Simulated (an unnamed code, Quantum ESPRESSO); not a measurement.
# HfPbO3 (Pm-3m): zone-centre phonons, part 3 of 3

Wanted: the vibrations of HfPbO3 (Pm-3m) at Γ, by two programs.

Quantum ESPRESSO 7.5; DFT LDA, scalar-relativistic, plane waves, GBRV ultrasoft pseudopotentials.

So far, highest optical zone-centre mode (no LO-TO term) (cm⁻¹): step 6 (zone-centre analysis) 604. The relaxed cell has a = 4.079 Å (conventional setting).

**8. Sum rules set otherwise (asr no)**

Without the rule the raw error of the acoustic modes shows.

dynmat.in reads:

```
&INPUT
  fildyn = 'g.dyn'
  asr    = 'no'
  fileig = 'dynmat.eig'
  lperm  = .true.
/
```

The run is started by

```
$ dynmat.x -in dynmat.in > dynmat.out
```

The program printed:

```text
[banner, memory and clock lines left out]
Program DYNMAT v.7.5

     Reading Dynamical Matrix from file g.dyn
     ...Force constants read
     ...epsilon and Z* read
     A direction for q was not specified:TO-LO splitting will be absent

     Polarizability (A^3 units)
     multiply by 0.343429 for Clausius-Mossotti correction
        30.971077    0.000000    0.000000
         0.000000   30.971077    0.000000
         0.000000    0.000000   30.971077

     IR activities are in (D/A)^2/amu units

# mode   [cm-1]    [THz]      IR
    1   -124.79   -3.7411   22.8682
    2   -124.79   -3.7411   22.8682
    3   -124.79   -3.7411   22.8682
    4     -7.38   -0.2212    0.0000
    5     -7.38   -0.2212    0.0000
    6     -7.38   -0.2212    0.0000
    7     97.94    2.9361    0.0000
    8     97.94    2.9361    0.0000
    9     97.94    2.9361    0.0000
   10    143.72    4.3087   10.7409
   11    143.72    4.3087   10.7409
   12    143.72    4.3087   10.7409
   13    604.12   18.1110   21.1030
   14    604.12   18.1110   21.1030
   15    604.12   18.1110   21.1030

Electronic dielectric permittivity tensor (relative, adimensional)
         6.735421    0.000000    0.000000
         0.000000    6.735421    0.000000
         0.000000    0.000000    6.735421

 ... with zone-center polar mode contributions
        24.895769    0.000000    0.000000
         0.000000   24.895769   -0.000000
         0.000000   -0.000000   24.895769

[end of the log left out, with the tail of the file of modes that dynmat.x writes under the same name]
```

This step gave:

```
highest optical zone-centre mode (no LO-TO term) : 604.1 cm⁻¹
lowest optical zone-centre mode                  : -124.8 cm⁻¹
```

Zone-centre frequencies as printed; negative means imaginary. Modes:

```csv
mode,frequency (cm⁻¹)
1,-124.8
2,-124.8
3,-124.8
4,-7.38
5,-7.38
6,-7.38
7,97.94
8,97.94
9,97.94
10,143.7
11,143.7
12,143.7
13,604.1
14,604.1
15,604.1
```

Against the first rule no mode moves by more than 7.4 cm⁻¹.

**9. Modes along a direction of q (1 0 0)**

A longitudinal polar mode sets up a macroscopic field that stiffens it; the term hangs on the direction from which q goes to zero.

dynmat.in reads:

```
&INPUT
  fildyn = 'g.dyn'
  asr    = 'simple'
  fileig = 'dynmat.eig'
  q(1)   = 1.0
  q(2)   = 0.0
  q(3)   = 0.0
/
```

The run is started by

```
$ dynmat.x -in dynmat.in > dynmat.out
```

The program printed:

```text
[banner, memory and clock lines left out]
Program DYNMAT v.7.5

     Reading Dynamical Matrix from file g.dyn
     ...Force constants read
     ...epsilon and Z* read

     Polarizability (A^3 units)
     multiply by 0.343429 for Clausius-Mossotti correction
        30.971077    0.000000    0.000000
         0.000000   30.971077    0.000000
         0.000000    0.000000   30.971077

     IR activities are in (D/A)^2/amu units

# mode   [cm-1]    [THz]      IR
    1   -124.19   -3.7232   22.7427
    2   -124.19   -3.7232   22.7427
    3     -0.00   -0.0000    0.0000
    4      0.00    0.0000    0.0000
    5      0.00    0.0000    0.0000
    6     81.07    2.4303    0.4553
    7     99.05    2.9695    0.0000
    8     99.05    2.9695    0.0000
    9     99.05    2.9695    0.0000
   10    144.04    4.3181   10.7860
   11    144.04    4.3181   10.7860
   12    334.24   10.0202   15.1136
   13    604.29   18.1161   21.0756
   14    604.29   18.1161   21.0756
   15    712.05   21.3466   39.0353

[end of the log left out, with the tail of the file of modes that dynmat.x writes under the same name]
```

Read from the output:

```yaml
highest_mode_moved_by_the_lo_to_term: 712.0 cm⁻¹
```

Zone-centre frequencies as printed; negative means imaginary. Modes:

```csv
mode,frequency (cm⁻¹)
1,-124.2
2,-124.2
3,0
4,0
5,0
6,81.07
7,99.05
8,99.05
9,99.05
10,144
11,144
12,334.2
13,604.3
14,604.3
15,712
```

The field moves 3 modes; the highest of them now lies at 712 cm⁻¹, where the highest that moved away lay at 604.

**10. Cross-check with the unnamed code**

The same cell goes through another code, with its own cutoff. The potentials differ. Its k mesh is centred on Γ.

This step: DFT LDA, scalar-relativistic, plane waves, PseudoDojo norm-conserving pseudopotentials (unnamed code).

input.yaml reads:

```yaml
crystal:
  lattice:
    - [4.0788114384, 0.0, 0.0]
    - [0.0, 4.0788114384, 0.0]
    - [0.0, 0.0, 4.0788114384]
  atoms:
    - { symbol: Hf, position: [0.5, 0.5, 0.5] }
    - { symbol: Pb, position: [0.0, 0.0, 0.0] }
    - { symbol: O, position: [0.0, 0.5, 0.5] }
    - { symbol: O, position: [0.5, 0.0, 0.5] }
    - { symbol: O, position: [0.5, 0.5, 0.0] }
kpoints:
  mp_grid: { grid: [6, 6, 6] }
hamiltonian:
  xc: lda
  pseudopotentials: { kind: nc, accuracy: standard }
scf:
  occupations: { method: fixed }
output:
  eigenvalues: true
phonons:
  method: dfpt
  dielectric: true
  rigid_motions: translations
```

The run is started by

```
$ dft run input.yaml --threads 4 --pin off --max-ram 8192MiB --backend cpu --events-out ev --progress --plain --runs-dir out
```

The program printed:

```text
Engine: dft, aarch64-unknown-linux-gnu
Pseudopotentials: kind: nc
Pseudopotential: Hf, nc, valence charge 12, recommended cutoff 789.130201 eV (normal), Hf.nc.paw (PseudoDojo's, or run here from an input of PseudoDojo's; its table is named by hamiltonian.pseudopotentials.accuracy)
Pseudopotential: Pb, nc, valence charge 14, recommended cutoff 761.918815 eV (normal), Pb.nc.paw (PseudoDojo's, or run here from an input of PseudoDojo's; its table is named by hamiltonian.pseudopotentials.accuracy)
Pseudopotential: O, nc, valence charge 6, recommended cutoff 1142.878222 eV (normal), O.nc.paw (PseudoDojo's, or run here from an input of PseudoDojo's; its table is named by hamiltonian.pseudopotentials.accuracy)
Functional definition: SPW92
  exchange = slater_x
  correlation = pw_c
Crystal: 5 atoms, lattice volume = 67.858 Å³
Basis set: ecut = 1142.878222 eV, 6031 PW (Γ), exchange–correlation on 90×90×90 points (8 copies of the dense FFT grid, shifted against one another)
Bands: 27, of which v1, the nominal top of the filled ones, is band 22 counted from 1 (21 counted from 0)
Symmetry: 48 space group operations
k-points: 80 of 216 (irreducible under 2 space group operations, time reversal used)
Non-local potential: Hf, projectors of the file, l = 0: 2, l = 1: 2, l = 2: 2, l = 3: 2
Non-local potential: Pb, projectors of the file, l = 0: 2, l = 1: 2, l = 2: 2
Non-local potential: O, projectors of the file, l = 0: 2, l = 1: 2, l = 2: 1
Initial density: superposition of atomic densities (chi_scale 0.1, normalization cell, long waves kept (reshape's long-wave potential 0.00 eV rms))
Initial wavefunctions: pseudopotential atomic-orbital guess
Functional: x = slater, c = lda
SCF iter   1: F=—  HF=-4803.707204 eV  |F-HF|=—  |Δ(HF+E_count)|=         —  Δρ=6.26e-2  dr2=3.94e0  ethr=3.10e-3  ⟨swp⟩=5.7  Hψ=9110  notcnv=0  defer=214
preconditioner: auto → Resta (q_TF=auto, 2.538 Å⁻¹)  ε∞=4.9  [insulator: Δε(μ)=3.282 eV  Ē_g=13.630 eV  n_scr=18 (ndim 8)  ℏωp=27.0 eV  f_vac=0.000  ε∞_Penn≈4.9]
SCF iter   2: F=—  HF=-4802.589296 eV  |F-HF|=—  |Δ(HF+E_count)|=    1.12e0  Δρ=3.55e-2  dr2=1.09e0  ethr=3.10e-3  ⟨swp⟩=2.6  Hψ=4486  notcnv=0  defer=205
SCF iter   3: F=—  HF=-4802.195890 eV  |F-HF|=—  |Δ(HF+E_count)|=   3.93e-1  Δρ=1.71e-2  dr2=2.53e-1  ethr=2.48e-3  ⟨swp⟩=3.0  Hψ=4535  notcnv=0  defer=205
SCF iter   4: F=—  HF=-4802.123921 eV  |F-HF|=—  |Δ(HF+E_count)|=   7.20e-2  Δρ=3.63e-3  dr2=4.73e-3  ethr=5.75e-4  ⟨swp⟩=2.8  Hψ=4020  notcnv=0  defer=232
SCF iter   5: F=—  HF=-4802.122376 eV  |F-HF|=—  |Δ(HF+E_count)|=   1.55e-3  Δρ=1.16e-3  dr2=8.39e-4  ethr=1.07e-5  ⟨swp⟩=3.0  Hψ=6015  notcnv=0  defer=229
SCF iter   6: F=—  HF=-4802.122176 eV  |F-HF|=—  |Δ(HF+E_count)|=   2.00e-4  Δρ=2.83e-4  dr2=3.84e-5  ethr=1.91e-6  ⟨swp⟩=2.1  Hψ=3007  notcnv=0  defer=228
SCF iter   7: F=—  HF=-4802.122173 eV  |F-HF|=—  |Δ(HF+E_count)|=   3.40e-6  Δρ=4.40e-5  dr2=1.09e-6  ethr=8.73e-8  ⟨swp⟩=2.6  Hψ=3668  notcnv=0  defer=225
SCF iter   8: F=—  HF=-4802.122118 eV  |F-HF|=—  |Δ(HF+E_count)|=   5.44e-5  Δρ=1.24e-5  dr2=6.23e-8  ethr=2.48e-9  ⟨swp⟩=3.1  Hψ=4156  notcnv=0  defer=222
SCF iter   9: F=—  HF=-4802.122118 eV  |F-HF|=—  |Δ(HF+E_count)|=   1.50e-8  Δρ=1.63e-6  dr2=1.07e-9  ethr=1.42e-10  ⟨swp⟩=2.1  Hψ=3667  notcnv=0  defer=221
SCF iter  10: F=-4802.122118 eV  HF=-4802.122118 eV  |F-HF|=6.37e-12  |Δ(HF+E_count)|=  1.41e-10  Δρ=2.49e-7  dr2=2.20e-11  ethr=1.00e-12  ⟨swp⟩=18.6  Hψ=20091  notcnv=0
SCF 1 converged in 10 iterations: F = -4802.122118 eV  dr2 = 2.20e-11
DFPT response loops at Γ: preconditioner auto → none (the input reference at scf.mixing.eps_inf says where Resta's filter doesn't serve); β = 0.50; Broyden in place of MSR1
── the response to a field inside a basis, on 6×6×6 k-points: an SCF that follows is theirs, and a resumed run solves both again ──
Bands: 23, of which v1, the nominal top of the filled ones, is band 22 counted from 1 (21 counted from 0)
k-points: 10 of 216
Initial density: handed on by an earlier stage of this run
Initial wavefunctions: pseudopotential atomic-orbital guess (no wavefunctions were taken with the density)
Eigensolver: Dense (10 Hₖ)
SCF iter   1: F=—  HF=-4802.106683 eV  |F-HF|=—  |Δ(HF+E_count)|=         —  Δρ=1.82e-4  dr2=2.16e-6  ethr=1.00e-1
preconditioner: auto → Resta (q_TF=auto, 2.538 Å⁻¹)  ε∞=4.8  [insulator: Δε(μ)=3.120 eV  Ē_g=15.084 eV  n_scr=18 (ndim 8)  ℏωp=29.2 eV  f_vac=0.000  ε∞_Penn≈4.8]
SCF iter   2: F=—  HF=-4802.106684 eV  |F-HF|=—  |Δ(HF+E_count)|=   1.56e-6  Δρ=9.46e-5  dr2=5.73e-7  ethr=4.92e-9
SCF iter   3: F=-4802.106685 eV  HF=-4802.106685 eV  |F-HF|=6.06e-8  |Δ(HF+E_count)|=   6.20e-7  Δρ=1.19e-5  dr2=7.52e-8  ethr=1.30e-9
SCF 1 converged in 3 iterations: F = -4802.106685 eV  dr2 = 7.52e-8
DFPT response loops at Γ: mixed as the last ones told, above
WARN: field response: ε∞ stands inside a basis, on 6×6×6 points; the force constants stand on the 6×6×6 k-mesh, whose period is 11.30 times the interband length at k = (0.0000, 0.0000, -0.5000), direct gap 2.406 eV, under 14: take them and everything formed from them as unconverged, and compare with a denser kpoints.mp_grid
SCF converged after 10 iterations
Free energy (F): -4802.122118 eV
Harris-Foulkes:  -4802.122118 eV  (|F-HF|=6.37e-12)
Internal energy: -4802.122118 eV  (E = F + TS)
E sigma→0 (E₀):  -4802.122118 eV
Fermi energy:    10.212136 eV
--- Per-component energies (eV) ---
  E_band       = -142.676361
  E_kinetic    = 2240.256313
  E_local      = -2517.137824  (includes V_loc(G=0)·N_el)
  E_nonlocal   = -537.959015
  E_hartree    = 806.549785
  E_xc         = -1260.975015
  E_vxc        = -940.935462  (∫ρ·V_xc dr)
  E_ewald      = -3532.856361
  E_smearing   = -0.000000  (= −TS)
  E_closure    = 0.000000  (closes the sum)
  Σ components = -4802.122118   (vs F -4802.122118, Δ=0.00e0)
--- Band table (eV; the first three rows and the last of 80) ---
  k-point 0: bands = [... 18 lower, 9.0807, 9.7524, 9.7524, 9.7524, 14.3886, 14.3886, 14.3886, 16.9009, ... 1 higher]
  k-point 1: bands = [... 18 lower, 9.0145, 9.1484, 9.6995, 9.6995, 14.4031, 14.9316, 14.9316, 15.5431, ... 1 higher]
  k-point 2: bands = [... 18 lower, 8.8881, 9.5195, 9.6908, 9.6908, 13.6558, 14.4326, 15.5402, 15.5402, ... 1 higher]
  k-point 79: bands = [... 18 lower, 6.0986, 10.1046, 10.1046, 10.1046, 16.1132, 16.1132, 16.1132, 18.5189, ... 1 higher]
--- Phonons (Γ-DFPT): 4 representative perturbations + reference, on 80 of 216 k-points (Σ response iterations 12) ---
  k mesh reduced under 2 symmetry operations, with k and −k counted as one. Each operation leaves every solved perturbation unchanged. A smaller set is not considered because the run solves the response to a homogeneous field
  ASR residual: 1.475e-4 → 0.000e0 eV/Å²; symmetrization residual: 4.403e-6 eV/Å²
  ASR residual per site (eV/Å²): 1.48e-4 1.32e-4 3.45e-5 3.45e-5 3.45e-5
  Γ frequencies (cm⁻¹): -119.02 -119.02 -119.02 0.00 0.00 0.00 115.91 115.91 115.91 146.30 146.30 146.30 579.88 579.88 579.88
  ε∞ (high-frequency dielectric tensor):
        6.645075     0.000000     0.000000
        0.000000     6.645075     0.000000
        0.000000     0.000000     6.645075
  softest optical mode at Γ: -119.02 cm⁻¹; the repairs (sum rule, projections) moved no ω² at Γ by more than (1.31 cm⁻¹)²
  Born effective charges Z* (e; rows j = field, columns β = displacement):
    site 0:
         5.69043    0.00000    0.00000
         0.00000    5.69043    0.00000
        -0.00000   -0.00000    5.69043
    site 1:
         3.91203    0.00000   -0.00000
        -0.00000    3.91203    0.00000
        -0.00000   -0.00000    3.91203
    site 2:
        -4.58809   -0.00000    0.00000
        -0.00000   -2.50719    0.00000
        -0.00000   -0.00000   -2.50719
    site 3:
        -2.50719    0.00000    0.00000
         0.00000   -4.58809    0.00000
         0.00000    0.00000   -2.50719
    site 4:
        -2.50719    0.00000    0.00000
        -0.00000   -2.50719    0.00000
        -0.00000   -0.00000   -4.58809
  Z* charge neutrality: 9.247e-3 e pre-enforcement
  solved inside a basis spanned on kpoints, on 6×6×6 k-points, its susceptibility summed on 10×10×10: ε∞ is read to err by 2.6e-2, Z* by 4.2e-2 e (field_mesh: kpoints solves on kpoints); Z* is corrected for what the basis lacks
  optical modes at Γ without the LO–TO term, one row a degenerate level:
      ω (cm⁻¹)  modes    IR ((D/Å)²/amu)
       -119.02      3            67.1621
        115.91      3             0.0000
        146.30      3            37.0225
        579.88      3            58.9363
  optical modes at Γ + LO–TO along q̂ = [1.0000, 0.0000, 0.0000]:
      ω (cm⁻¹)  modes    IR ((D/Å)²/amu)
       -119.02      2            44.7748
         79.72      1             0.4145
        115.91      3             0.0000
        146.30      2            24.6817
        341.46      1            14.5197
        579.88      2            39.2909
        691.18      1            39.4394
  optical modes at Γ + LO–TO along q̂ = [0.0000, 1.0000, 0.0000]:
      ω (cm⁻¹)  modes    IR ((D/Å)²/amu)
       -119.02      2            44.7748
         79.72      1             0.4145
        115.91      3             0.0000
        146.30      2            24.6817
        341.46      1            14.5197
        579.88      2            39.2909
        691.18      1            39.4394
  optical modes at Γ + LO–TO along q̂ = [0.0000, 0.0000, 1.0000]:
      ω (cm⁻¹)  modes    IR ((D/Å)²/amu)
       -119.02      2            44.7748
         79.72      1             0.4145
        115.91      3             0.0000
        146.30      2            24.6817
        341.46      1            14.5197
        579.88      2            39.2909
        691.18      1            39.4394
```

The job ended after 2 min (4 threads; peak memory 2.5 GiB; 7.6 min of CPU time).

This step gave:

```
gap on the k-mesh                                : 2.406 eV
sum-rule residual before enforcement             : 1.48e-4 eV/Å²
miss of the charge sum rule                      : 0.009247 e
estimated error of the dielectric tensor         : 0.02626
estimated error of the Born charges              : 0.04161 e
highest optical zone-centre mode (no LO-TO term) : 579.9 cm⁻¹
lowest optical zone-centre mode                  : -119.0 cm⁻¹
mean high-frequency dielectric constant          : 6.645
largest Born charge in size (third of the trace) : 5.690 e
highest mode moved by the LO-TO term             : 691.2 cm⁻¹
```

Transverse modes; imaginary modes left out. Infrared lines, with heights relative to the strongest:

```csv
position (cm⁻¹),label,"IR intensity ((D/Å)²/amu), degenerate modes summed, relative"
116,T2u,0.0
146,T1u,63
580,T1u,100
```

The log warns that the force constants on this k mesh are to be taken as unconverged.

**11. Side by side: QE GBRV and the unnamed code, PseudoDojo**

Numbers from this step:

* root-mean-square difference: 15.1 cm⁻¹
* largest difference: 24.41 cm⁻¹

The 12 of 12 modes that differ most. Frequencies side by side:

```
q (reciprocal lattice)  mode  QE GBRV (cm⁻¹)  unnamed, PseudoDojo (cm⁻¹)
                 0 0 0     1          -124.2                       -119
                 0 0 0     2          -124.2                       -119
                 0 0 0     3          -124.2                       -119
                 0 0 0     7           99.05                      115.9
                 0 0 0     8           99.05                      115.9
                 0 0 0     9           99.05                      115.9
                 0 0 0    10             144                      146.3
                 0 0 0    11             144                      146.3
                 0 0 0    12             144                      146.3
                 0 0 0    13           604.3                      579.9
                 0 0 0    14           604.3                      579.9
                 0 0 0    15           604.3                      579.9
```

The two runs side by side. Further quantities:

```csv
quantity,QE GBRV,"unnamed code, PseudoDojo"
mean ε∞,6.735,6.645
"largest Born charge in size (e; the first before, the second after the charge sum rule)",5.681,5.69
summed IR intensity ((D/Å)²/amu),163.8,163.1
```

At the zone centre the largest difference (acoustic modes at Γ apart) is 4 % of the highest mode.

**12. What came out**

| Item | Value |
| --- | --- |
| space group after relaxation | Pm-3m |
| volume per atom | 13.6 Å³ |
| gap on the k-mesh | 2.40 eV |
| highest optical zone-centre mode (no LO-TO term) | 604.3 cm⁻¹ |
| lowest optical zone-centre mode | -124.2 cm⁻¹ |
| highest mode moved by the LO-TO term | 712.0 cm⁻¹ |
| mean high-frequency dielectric constant | 6.74 |
| largest Born charge in size (third of the trace) | 5.68 e |
| imaginary optical modes at the zone centre (no q mesh in this session) | yes |
| largest difference from the unnamed code, PseudoDojo | 24.4 cm⁻¹ |

**Reading.** At the LDA level the optical modes of HfPbO3 (Pm-3m) at the zone centre (no LO-TO term) run from 124i to 604 cm⁻¹, so the structure is a saddle point, with 3 modes beyond 10i cm⁻¹ there. Along the directions run, the highest mode that the macroscopic field moves lies at 712 cm⁻¹. Of the 12 optical modes, 9 are infrared active alone and 3 are silent. QE GBRV and the unnamed code, PseudoDojo differ by 15.1 cm⁻¹ in the root mean square and by 24.4 cm⁻¹ at most, 4.0 % of the highest mode compared (acoustic modes at Γ left out); the two use different potentials, and the cell was not relaxed for the second set. These are harmonic frequencies at zero temperature: anharmonic shifts and linewidths and thermal expansion are left out. Spin-orbit coupling is left out, which can matter for the heavy elements here. The LDA runs differ in the fit of the correlation energy, Perdew-Zunger in some and Perdew-Wang in others. The unnamed code's log warns that force constants on this k mesh are to be taken as unconverged, an error that the frequencies of both programs share. The structure comes from a database and need not be the phase that is stable at ambient conditions.

[Host names and launcher messages were left out of these logs when they were recorded.]

[Logs are printed without paths, hosts, clocks, repeated set-up lines and the standing remarks that a program may print on its own settings, such as how far it seeks lower states.]

[Hosts, paths, dates, database ids (printed as entryN), source tags and the programs' standing remarks are cut or masked in the printed files.]
